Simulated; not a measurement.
# What other settings do to the phonons of NaCl (Fm-3m), part 2 of 2

Which inputs matter for the phonons of NaCl (Fm-3m), and which break the run?

DFT PBEsol, scalar-relativistic, plane waves, PAW; PAW set soft_1.

So far, highest frequency on the path or at a solved wavevector (cm⁻¹): step 3 (phonons on a q mesh) 255.

The database entry behind the starting cell differs from later determinations by our own check (an axis about 0.4 % short against later determinations), so it need not match the best structure at ambient conditions.

## 5. Test: response accuracy low

The change under test: response accuracy low. The key sets when the response loops end. Against the base run the input also has a 2×2×2 q mesh and its own field response in place of the typed tensors.

This step: DFT PBEsol, scalar-relativistic, plane waves, PAW; PAW set soft_1.

Contents of input.yaml:

```yaml
crystal:
  lattice:
    - [0.0, 2.8009365265, 2.8009365265]
    - [2.8009365265, 0.0, 2.8009365265]
    - [2.8009365265, 2.8009365265, 0.0]
  atoms:
    - { symbol: Na, position: [0.0, 0.0, 0.0] }
    - { symbol: Cl, position: [0.5, 0.5, 0.5] }
kpoints:
  mp_grid: { grid: [8, 8, 8] }
hamiltonian:
  xc: pbesol
  pseudopotentials: { kind: paw, paw: { folder: soft_1 }, xc_functional: pbe }
scf:
  occupations: { method: fixed }
output:
  eigenvalues: true
phonons:
  method: dfpt
  dielectric: true
  rigid_motions: translations
  qmesh: [2, 2, 2]
  temperatures: { t_max: 1000, t_step: 50 }
  qpath:
    path:
      - [[0.0, 0.0, 0.0], [0.5, 0.0, 0.5], [0.625, 0.25, 0.625]]
      - [[0.375, 0.375, 0.75], [0.0, 0.0, 0.0], [0.5, 0.5, 0.5], [0.5, 0.25, 0.75], [0.5, 0.0, 0.5]]
    npoints: 10
  response_accuracy: low
```

Command:

```console
dft run input.yaml --threads 4 --pin off --max-ram 10240MiB --backend cpu --events-out ev --progress --plain --runs-dir out
```

Numbers of over 12 decimals in the logs are rounded to 6 here.

Log:

```text
[...]
Crystal: 2 atoms, lattice volume = 43.948 Å³
Basis set: ecut = 420 eV, 869 PW (Γ), exchange–correlation on 54×54×54 points (8 copies of the dense FFT grid, shifted against one another)
Bands: 12, of which v1, the nominal top of the filled ones, is band 8 counted from 1 (7 counted from 0)
Symmetry: 48 space group operations
k-points: 59 of 512 (irreducible under 8 space group operations, time reversal used)
[...]
SCF iter   1: F=—  HF=-2541.281299 eV  |F-HF|=—  |Δ(HF+E_count)|=         —  Δρ=7.40e-2  dr2=2.01e0  ethr=3.10e-3  ⟨swp⟩=4.7  Hψ=4114  notcnv=0  defer=111
[...]
SCF iter   8: F=-2540.287763 eV  HF=-2540.287763 eV  |F-HF|=2.09e-11  |Δ(HF+E_count)|=   2.47e-9  Δρ=3.92e-7  dr2=4.05e-11  ethr=1.00e-12  ⟨swp⟩=9.6  Hψ=5107  notcnv=0
SCF 1 converged in 8 iterations: F = -2540.287763 eV  dr2 = 4.05e-11
[...]
SCF converged after 8 iterations
Free energy (F): -2540.287763 eV
[...]
Internal energy: -2540.287763 eV  (E = F + TS)
E sigma→0 (E₀):  -2540.287763 eV
Fermi energy:    1.143318 eV
[...]
--- Band table (eV; the first three rows and the last of 59) ---
  k-point 0: bands = [... 4 lower, -11.5444, 1.1433, 1.1433, 1.1433, 6.1560, 12.0580, 12.0580, 12.0580]
  k-point 1: bands = [... 4 lower, -11.4938, 0.7508, 1.0999, 1.0999, 6.6678, 11.5202, 12.2542, 12.2542]
  k-point 2: bands = [... 4 lower, -11.3681, -0.0172, 0.9986, 0.9986, 7.6419, 11.0014, 12.3623, 12.3623]
  k-point 58: bands = [... 4 lower, -11.1120, -0.1154, -0.1154, 0.3475, 9.9397, 10.6872, 10.6872, 12.4174]
[...]
ASR residual: 5.323e-4 → 0.000e0 eV/Å²; symmetrization residual: 3.140e-5 eV/Å²
  ASR residual per site (eV/Å²): 3.80e-6 5.32e-4
  Γ frequencies (cm⁻¹): 0.00 0.00 0.00 166.29 166.29 166.29
  ε∞ (high-frequency dielectric tensor):
        2.564667    -0.000000    -0.000000
        0.000000     2.564667    -0.000000
        0.000000     0.000000     2.564667
  ε⁰ (static dielectric tensor: ions relaxed, cell fixed):
        6.024365     0.000000    -0.000000
        0.000000     6.024365    -0.000000
       -0.000000     0.000000     6.024365
  ε⁰ − ε∞ (ionic part):
        3.459697     0.000000    -0.000000
        0.000000     3.459697     0.000000
       -0.000000     0.000000     3.459697
[...]
Born effective charges Z* (e; rows j = field, columns β = displacement):
    site 0:
         1.09162    0.00000   -0.00000
         0.00000    1.09162    0.00000
         0.00000   -0.00000    1.09162
    site 1:
        -1.09162   -0.00000    0.00000
         0.00000   -1.09162   -0.00000
         0.00000    0.00000   -1.09162
  Z* charge neutrality: 6.675e-6 e pre-enforcement
[...]
optical modes at Γ without the LO–TO term, one row a degenerate level:
      ω (cm⁻¹)  modes    IR ((D/Å)²/amu)
        166.29      3             5.9140
  optical modes at Γ + LO–TO along q̂ = [1.0000, 0.0000, 0.0000]:
      ω (cm⁻¹)  modes    IR ((D/Å)²/amu)
        166.29      2             3.9427
        254.87      1             1.9713
  optical modes at Γ + LO–TO along q̂ = [0.0000, 1.0000, 0.0000]:
      ω (cm⁻¹)  modes    IR ((D/Å)²/amu)
        166.29      2             3.9427
        254.87      1             1.9713
  optical modes at Γ + LO–TO along q̂ = [0.0000, 0.0000, 1.0000]:
      ω (cm⁻¹)  modes    IR ((D/Å)²/amu)
        166.29      2             3.9427
        254.87      1             1.9713
--- Phonons (arbitrary-q DFPT): 3 irreducible q on the 2×2×2 mesh ---
[...]
interpolated dispersion: 63 rows × 6 modes
[...]
```

Run time: 9.3 s. Hardware: 4 threads of Arm Neoverse V2, shared host; peak memory 0.51 GiB; 35 s of CPU time.

Numbers from this step:

```yaml
sum_rule_residual_before_enforcement: 5.32e-4 eV/Å²
logarithmic_mean_frequency: 134.8 cm⁻¹
lowest_mode_on_the_q_mesh_acoustic_modes_at_gamma_apart: 81.24 cm⁻¹
vibrational_entropy_at_300_k: 36.35 J/(mol atoms K)
```

Frequencies (cm⁻¹) solved at each irreducible wavevector; negative means imaginary. Frequencies by wavevector, by row:

| q in reciprocal lattice units | star | mode 1 | mode 2 | mode 3 | mode 4 | mode 5 | mode 6 |
| --- | --- | --- | --- | --- | --- | --- | --- |
| 0 0 0 | 1 | 0 | 0 | 0 | 166.3 | 166.3 | 166.3 |
| 0 0 -0.5 | 4 | 115.1 | 115.1 | 136.6 | 136.6 | 171.3 | 216.2 |
| 0 -0.5 -0.5 | 3 | 81.2 | 81.2 | 135.8 | 174.7 | 174.7 | 185.4 |

Without the LO-TO term. Patterns of degenerate modes are one choice out of their space. The modes at Γ (shares of kinetic energy by element, %):

| mode | frequency (cm⁻¹) | symmetry | Na % | Cl % |
| --- | --- | --- | --- | --- |
| 1 | 0.0 | acoustic | 39 | 61 |
| 2 | 0.0 | acoustic | 39 | 61 |
| 3 | 0.0 | acoustic | 39 | 61 |
| 4 | 166.3 | T1u | 61 | 39 |
| 5 | 166.3 | T1u | 61 | 39 |
| 6 | 166.3 | T1u | 61 | 39 |

With response accuracy low the modes at Γ move by less than 0.1 cm⁻¹.

## 6. Test: Fermi-Dirac smearing 0.25 eV

The change under test: Fermi-Dirac smearing 0.25 eV. Smearing changes how the states near the Fermi level or the gap screen a displacement. Against the base run the input also has a 2×2×2 q mesh and no typed dielectric and Born tensors.

Edit input.yaml of step 5 so:

```diff
@@ -14,3 +14,3 @@
 scf:
-  occupations: { method: fixed }
+  occupations: { method: fermi_dirac, width: 0.25 }
 output:
@@ -19,4 +19,2 @@
   method: dfpt
-  dielectric: true
-  rigid_motions: translations
   qmesh: [2, 2, 2]
@@ -28,2 +26 @@
     npoints: 10
-  response_accuracy: low
```

Log:

```text
band count auto-derived: 13 (N_el = 16.0; filled up to band 8; 12 by the electrons, moments and atoms)
[...]
Crystal: 2 atoms, lattice volume = 43.948 Å³
Basis set: ecut = 420 eV, 869 PW (Γ), exchange–correlation on 54×54×54 points (8 copies of the dense FFT grid, shifted against one another)
Bands: 13, of which v1, the nominal top of the filled ones, is band 8 counted from 1 (7 counted from 0)
Symmetry: 48 space group operations
k-points: 29 of 512
[...]
SCF iter   1: F=—  HF=-2541.281311 eV  |F-HF|=—  |Δ(HF+E_count)|=         —  Δρ=7.39e-2  dr2=2.01e0  ethr=3.10e-3  ⟨swp⟩=6.1  Hψ=2562  notcnv=0
[...]
SCF iter   8: F=-2540.287765 eV  HF=-2540.287765 eV  |F-HF|=2.73e-12  |Δ(HF+E_count)|=  3.45e-10  Δρ=2.34e-7  dr2=8.98e-12  ethr=1.00e-12  ⟨swp⟩=6.9  Hψ=2522  notcnv=0
SCF 1 converged in 8 iterations: F = -2540.287765 eV  dr2 = 8.98e-12
[...]
iter 1 solved again at ethr=2.55e-6 eV; its pass at ethr=3.10e-3 eV (dr2=4.08e-4 eV) is discarded
SCF iter   1: F=—  HF=-2540.287766 eV  |F-HF|=—  |Δ(HF+E_count)|=         —  Δρ=1.92e-6  dr2=5.89e-10  ethr=2.55e-6  ⟨swp⟩=2.9  Hψ=3325  notcnv=0
eigensolver tolerance schedule: the retry pair's looser diagonalisation over-reported the residual by 692588.36 of it (diagonalisation noise at an unbounded share of the residual, at the tolerance the schedule requests for it); recorded, not acted on — ethr = c·dr2/N_el stays at c = 1.0e-1
[...]
SCF iter   2: F=—  HF=-2540.287765 eV  |F-HF|=—  |Δ(HF+E_count)|=   4.85e-7  Δρ=1.31e-6  dr2=3.92e-10  ethr=3.68e-12  ⟨swp⟩=4.4  Hψ=970  notcnv=0
[...]
SCF iter   5: F=-2540.287765 eV  HF=-2540.287765 eV  |F-HF|=9.09e-13  |Δ(HF+E_count)|=  5.91e-12  Δρ=8.06e-8  dr2=9.18e-13  ethr=1.00e-12  ⟨swp⟩=3.0  Hψ=825  notcnv=0
SCF 2 converged in 5 iterations: F = -2540.287765 eV  dr2 = 9.18e-13
Bands: 12, of which v1, the nominal top of the filled ones, is band 8 counted from 1 (7 counted from 0)
k-points: 59 of 512 (irreducible under 8 space group operations, time reversal used)
[...]
SCF iter   4: F=-2540.287763 eV  HF=-2540.287763 eV  |F-HF|=1.96e-11  |Δ(HF+E_count)|=  7.28e-11  Δρ=3.99e-7  dr2=2.45e-11  ethr=1.00e-12  ⟨swp⟩=5.7  Hψ=3061  notcnv=0
SCF 3 converged in 4 iterations: F = -2540.287763 eV  dr2 = 2.45e-11
[...]
WARN: eigensolver did not converge in 8 slots of this pass, the one above among them; of largest residual over every band (k=15): 1 band(s) unlocked (lowest unlocked band 12, counted from 0; max residual 3.61e-4 eV among the unlocked bands, 3.61e-4 eV over every band); of lowest unlocked band (k=4): band 12
[...]
SCF converged after 8 iterations
Free energy (F): -2540.287765 eV
[...]
Internal energy: -2540.287740 eV  (E = F + TS)
E sigma→0 (E₀):  -2540.287753 eV
Entropy (-TS):   -0.000025 eV (-0.013 meV/atom)
Fermi energy:    4.195198 eV
[...]
--- Band table (eV; the first three rows and the last of 29) ---
  k-point 0: bands = [... 4 lower, -11.5444, 1.1433, 1.1433, 1.1433, 6.1560, 12.0580, 12.0580, 12.0580, ... 1 higher]
  k-point 1: bands = [... 4 lower, -11.4938, 0.7508, 1.0999, 1.0999, 6.6678, 11.5202, 12.2541, 12.2541, ... 1 higher]
  k-point 2: bands = [... 4 lower, -11.3681, -0.0172, 0.9986, 0.9986, 7.6419, 11.0014, 12.3623, 12.3623, ... 1 higher]
  k-point 28: bands = [... 4 lower, -11.1120, -0.1154, -0.1154, 0.3475, 9.9397, 10.6872, 10.6872, 12.4174, ... 1 higher]
[...]
ASR residual: 2.966e-4 → 0.000e0 eV/Å²; symmetrization residual: 2.330e-6 eV/Å²
  ASR residual per site (eV/Å²): 2.84e-4 2.97e-4
  Γ frequencies (cm⁻¹): 0.00 0.00 0.00 166.29 166.29 166.29
  Unit cell's response to a homogeneous field, on a k mesh of 8×8×8: 1 representative field direction (Σ response iterations 7)
  ε∞ (high-frequency dielectric tensor):
        2.564669     0.000000     0.000000
        0.000000     2.564669    -0.000000
        0.000000     0.000000     2.564669
  ε⁰ (static dielectric tensor): not given — the deck does not say what the cell's rigid motions are, and on a molecule in a box or a wire the rigid rotations would enter the sum over the modes at Γ. For a crystal or a slab, whose only rigid motions are the translations, set phonons.rigid_motions: translations.
  Born effective charges Z* (e; rows j = field, columns β = displacement):
    site 0:
         1.09162   -0.00000   -0.00000
        -0.00000    1.09162   -0.00000
        -0.00000   -0.00000    1.09162
    site 1:
        -1.09162    0.00000    0.00000
         0.00000   -1.09162    0.00000
         0.00000    0.00000   -1.09162
  Z* charge neutrality: 8.140e-6 e pre-enforcement
[...]
optical modes at Γ without the LO–TO term, one row a degenerate level:
      ω (cm⁻¹)  modes    IR ((D/Å)²/amu)
        166.29      3             5.9140
  optical modes at Γ + LO–TO along q̂ = [1.0000, 0.0000, 0.0000]:
      ω (cm⁻¹)  modes    IR ((D/Å)²/amu)
        166.29      2             3.9427
        254.87      1             1.9713
  optical modes at Γ + LO–TO along q̂ = [0.0000, 1.0000, 0.0000]:
      ω (cm⁻¹)  modes    IR ((D/Å)²/amu)
        166.29      2             3.9427
        254.87      1             1.9713
  optical modes at Γ + LO–TO along q̂ = [0.0000, 0.0000, 1.0000]:
      ω (cm⁻¹)  modes    IR ((D/Å)²/amu)
        166.29      2             3.9427
        254.87      1             1.9713
--- Phonons (arbitrary-q DFPT): 3 irreducible q on the 2×2×2 mesh ---
[...]
interpolated dispersion: 63 rows × 6 modes
[...]
```

Wall time 11 s (4 threads); peak memory 0.53 GiB; 43 s of CPU time.

Numbers from this step:

```
sum-rule residual before enforcement                  : 2.97e-4 eV/Å²
miss of the charge sum rule                           : 8.14e-6 e
lowest mode on the q mesh (acoustic modes at Γ apart) : 81.23 cm⁻¹
```

Frequencies (cm⁻¹) solved at each irreducible wavevector; negative means imaginary. Frequencies by wavevector, by row:

| q in reciprocal lattice units | star | mode 1 | mode 2 | mode 3 | mode 4 | mode 5 | mode 6 |
| --- | --- | --- | --- | --- | --- | --- | --- |
| 0 0 0 | 1 | 0 | 0 | 0 | 166.3 | 166.3 | 166.3 |
| 0 0 -0.5 | 4 | 115.1 | 115.1 | 136.6 | 136.6 | 171.3 | 216.2 |
| 0 -0.5 -0.5 | 3 | 81.2 | 81.2 | 135.8 | 174.7 | 174.7 | 185.4 |

Without the LO-TO term. Patterns of degenerate modes are one choice out of their space. The modes at Γ (shares of kinetic energy by element, %):

| mode | frequency (cm⁻¹) | symmetry | Na % | Cl % |
| --- | --- | --- | --- | --- |
| 1 | 0.0 | acoustic | 39 | 61 |
| 2 | 0.0 | acoustic | 39 | 61 |
| 3 | 0.0 | acoustic | 39 | 61 |
| 4 | 166.3 | T1u | 61 | 39 |
| 5 | 166.3 | T1u | 61 | 39 |
| 6 | 166.3 | T1u | 61 | 39 |

With Fermi-Dirac smearing 0.25 eV the modes at Γ move by less than 0.1 cm⁻¹. The gap is many times the width, so the smearing changes the occupations by next to nothing.

## 7. Test: first element's mass doubled

The change under test: first element's mass doubled. Force constants stay, and frequencies scale with the masses. Against the base run the input also has a 2×2×2 q mesh and no typed dielectric and Born tensors.

Edit input.yaml of step 6 so:

```diff
@@ -14,3 +14,3 @@
 scf:
-  occupations: { method: fermi_dirac, width: 0.25 }
+  occupations: { method: fixed }
 output:
@@ -26 +26,2 @@
     npoints: 10
+  masses: [{ species: Na, mass: 45.98 }]
```

Log:

```text
[...]
Crystal: 2 atoms, lattice volume = 43.948 Å³
Basis set: ecut = 420 eV, 869 PW (Γ), exchange–correlation on 54×54×54 points (8 copies of the dense FFT grid, shifted against one another)
Bands: 12, of which v1, the nominal top of the filled ones, is band 8 counted from 1 (7 counted from 0)
Symmetry: 48 space group operations
k-points: 29 of 512
[...]
SCF iter   1: F=—  HF=-2541.281303 eV  |F-HF|=—  |Δ(HF+E_count)|=         —  Δρ=7.39e-2  dr2=2.01e0  ethr=3.10e-3  ⟨swp⟩=4.6  Hψ=2019  notcnv=0  defer=54
[...]
SCF iter   9: F=-2540.287763 eV  HF=-2540.287763 eV  |F-HF|=4.55e-13  |Δ(HF+E_count)|=  6.37e-12  Δρ=6.11e-8  dr2=1.01e-12  ethr=1.00e-12  ⟨swp⟩=8.1  Hψ=2179  notcnv=0
SCF 1 converged in 9 iterations: F = -2540.287763 eV  dr2 = 1.01e-12
[...]
k-points: 59 of 512 (irreducible under 8 space group operations, time reversal used)
[...]
SCF iter   4: F=-2540.287763 eV  HF=-2540.287763 eV  |F-HF|=3.55e-11  |Δ(HF+E_count)|=  6.50e-11  Δρ=4.96e-7  dr2=3.89e-11  ethr=1.00e-12  ⟨swp⟩=5.7  Hψ=3059  notcnv=0
SCF 2 converged in 4 iterations: F = -2540.287763 eV  dr2 = 3.89e-11
[...]
SCF converged after 9 iterations
Free energy (F): -2540.287763 eV
[...]
Internal energy: -2540.287763 eV  (E = F + TS)
E sigma→0 (E₀):  -2540.287763 eV
Fermi energy:    1.143322 eV
[...]
--- Band table (eV; the first three rows and the last of 29) ---
  k-point 0: bands = [... 4 lower, -11.5444, 1.1433, 1.1433, 1.1433, 6.1560, 12.0580, 12.0580, 12.0580]
  k-point 1: bands = [... 4 lower, -11.4938, 0.7508, 1.0999, 1.0999, 6.6678, 11.5202, 12.2542, 12.2542]
  k-point 2: bands = [... 4 lower, -11.3681, -0.0172, 0.9986, 0.9986, 7.6419, 11.0014, 12.3623, 12.3623]
  k-point 28: bands = [... 4 lower, -11.1120, -0.1154, -0.1154, 0.3475, 9.9397, 10.6872, 10.6872, 12.4174]
[...]
ASR residual: 9.090e-5 → 0.000e0 eV/Å²; symmetrization residual: 1.312e-5 eV/Å²
  ASR residual per site (eV/Å²): 5.64e-5 9.09e-5
  Γ frequencies (cm⁻¹): 0.00 0.00 0.00 138.80 138.80 138.80
[...]
ε∞ (high-frequency dielectric tensor):
        2.564669     0.000000     0.000000
        0.000000     2.564669    -0.000000
        0.000000     0.000000     2.564669
[...]
Born effective charges Z* (e; rows j = field, columns β = displacement):
    site 0:
         1.09162    0.00000   -0.00000
         0.00000    1.09162    0.00000
         0.00000   -0.00000    1.09162
    site 1:
        -1.09162   -0.00000    0.00000
         0.00000   -1.09162   -0.00000
         0.00000    0.00000   -1.09162
  Z* charge neutrality: 7.845e-6 e pre-enforcement
[...]
optical modes at Γ without the LO–TO term, one row a degenerate level:
      ω (cm⁻¹)  modes    IR ((D/Å)²/amu)
        138.80      3             4.1203
  optical modes at Γ + LO–TO along q̂ = [1.0000, 0.0000, 0.0000]:
      ω (cm⁻¹)  modes    IR ((D/Å)²/amu)
        138.80      2             2.7468
        212.73      1             1.3734
  optical modes at Γ + LO–TO along q̂ = [0.0000, 1.0000, 0.0000]:
      ω (cm⁻¹)  modes    IR ((D/Å)²/amu)
        138.80      2             2.7468
        212.73      1             1.3734
  optical modes at Γ + LO–TO along q̂ = [0.0000, 0.0000, 1.0000]:
      ω (cm⁻¹)  modes    IR ((D/Å)²/amu)
        138.80      2             2.7468
        212.73      1             1.3734
--- Phonons (arbitrary-q DFPT): 3 irreducible q on the 2×2×2 mesh ---
[...]
interpolated dispersion: 63 rows × 6 modes
[...]
```

Run time: 10 s. Hardware: 4 threads; peak memory 0.51 GiB; 38 s of CPU time.

This step gave:

```yaml
sum_rule_residual_before_enforcement: 9.09e-5 eV/Å²
miss_of_the_charge_sum_rule: 7.84e-6 e
highest_frequency_on_the_path_or_at_a_solved_wavevector: 212.7 cm⁻¹
mean_frequency: 119.9 cm⁻¹
debye_temperature_second_moment: 233 K
logarithmic_mean_frequency: 113.3 cm⁻¹
highest_optical_mode_at_the_zone_centre_no_lo_to_term: 138.8 cm⁻¹
lowest_optical_zone_centre_mode: 138.8 cm⁻¹
top_of_the_zone_centre_spectrum_with_the_field: 212.7 cm⁻¹
lowest_mode_on_the_q_mesh_acoustic_modes_at_gamma_apart: 66.62 cm⁻¹
zero_point_energy_per_atom: 22.3 meV
heat_capacity_at_300_k: 24.21 J/(mol atoms K)
vibrational_entropy_at_300_k: 40.52 J/(mol atoms K)
```

Frequencies (cm⁻¹) solved at each irreducible wavevector; negative means imaginary. Frequencies by wavevector, by row:

| q in reciprocal lattice units | star | mode 1 | mode 2 | mode 3 | mode 4 | mode 5 | mode 6 |
| --- | --- | --- | --- | --- | --- | --- | --- |
| 0 0 0 | 1 | 0 | 0 | 0 | 138.8 | 138.8 | 138.8 |
| 0 0 -0.5 | 4 | 96.5 | 96.5 | 115.1 | 115.1 | 152.9 | 171.3 |
| 0 -0.5 -0.5 | 3 | 66.6 | 66.6 | 105.2 | 150.6 | 150.6 | 169.2 |

With first element's mass doubled the modes at Γ move by up to 27.5 cm⁻¹.

## 8. What came out

| Quantity | Value |
| --- | --- |
| highest optical mode at the zone centre (no LO-TO term), base | 166 cm⁻¹ |
| lowest optical zone-centre mode, base | 166 cm⁻¹ |
| highest optical mode at the zone centre (no LO-TO term), response accuracy low | 166 cm⁻¹ |
| lowest optical zone-centre mode, response accuracy low | 166 cm⁻¹ |
| highest optical mode at the zone centre (no LO-TO term), Fermi-Dirac smearing 0.25 eV | 166 cm⁻¹ |
| lowest optical zone-centre mode, Fermi-Dirac smearing 0.25 eV | 166 cm⁻¹ |
| highest optical mode at the zone centre (no LO-TO term), first element's mass doubled | 139 cm⁻¹ |
| lowest optical zone-centre mode, first element's mass doubled | 139 cm⁻¹ |

Of the tests that ran, the largest move (27.5 cm⁻¹) comes with first element's mass doubled. With Raman by displacements the run was refused at the start: Raman tensors asked of finite displacements. With response accuracy low the modes at Γ move by less than 0.1 cm⁻¹. With Fermi-Dirac smearing 0.25 eV the modes at Γ move by less than 0.1 cm⁻¹. The gap is many times the width, so the smearing changes the occupations by next to nothing. With first element's mass doubled the modes at Γ move by up to 27.5 cm⁻¹. The PAW files were made for PBE and serve the other functionals too. These are harmonic frequencies at zero temperature: anharmonic shifts, linewidths and thermal expansion are left out.

[Logs are printed without paths, hosts, clocks, repeated set-up lines and the standing remarks that a program may print on its own settings, such as how far it seeks lower states.]

[Hosts, paths, dates, database ids (printed as entryN), source tags and the programs' standing remarks are cut or masked in the printed files.]
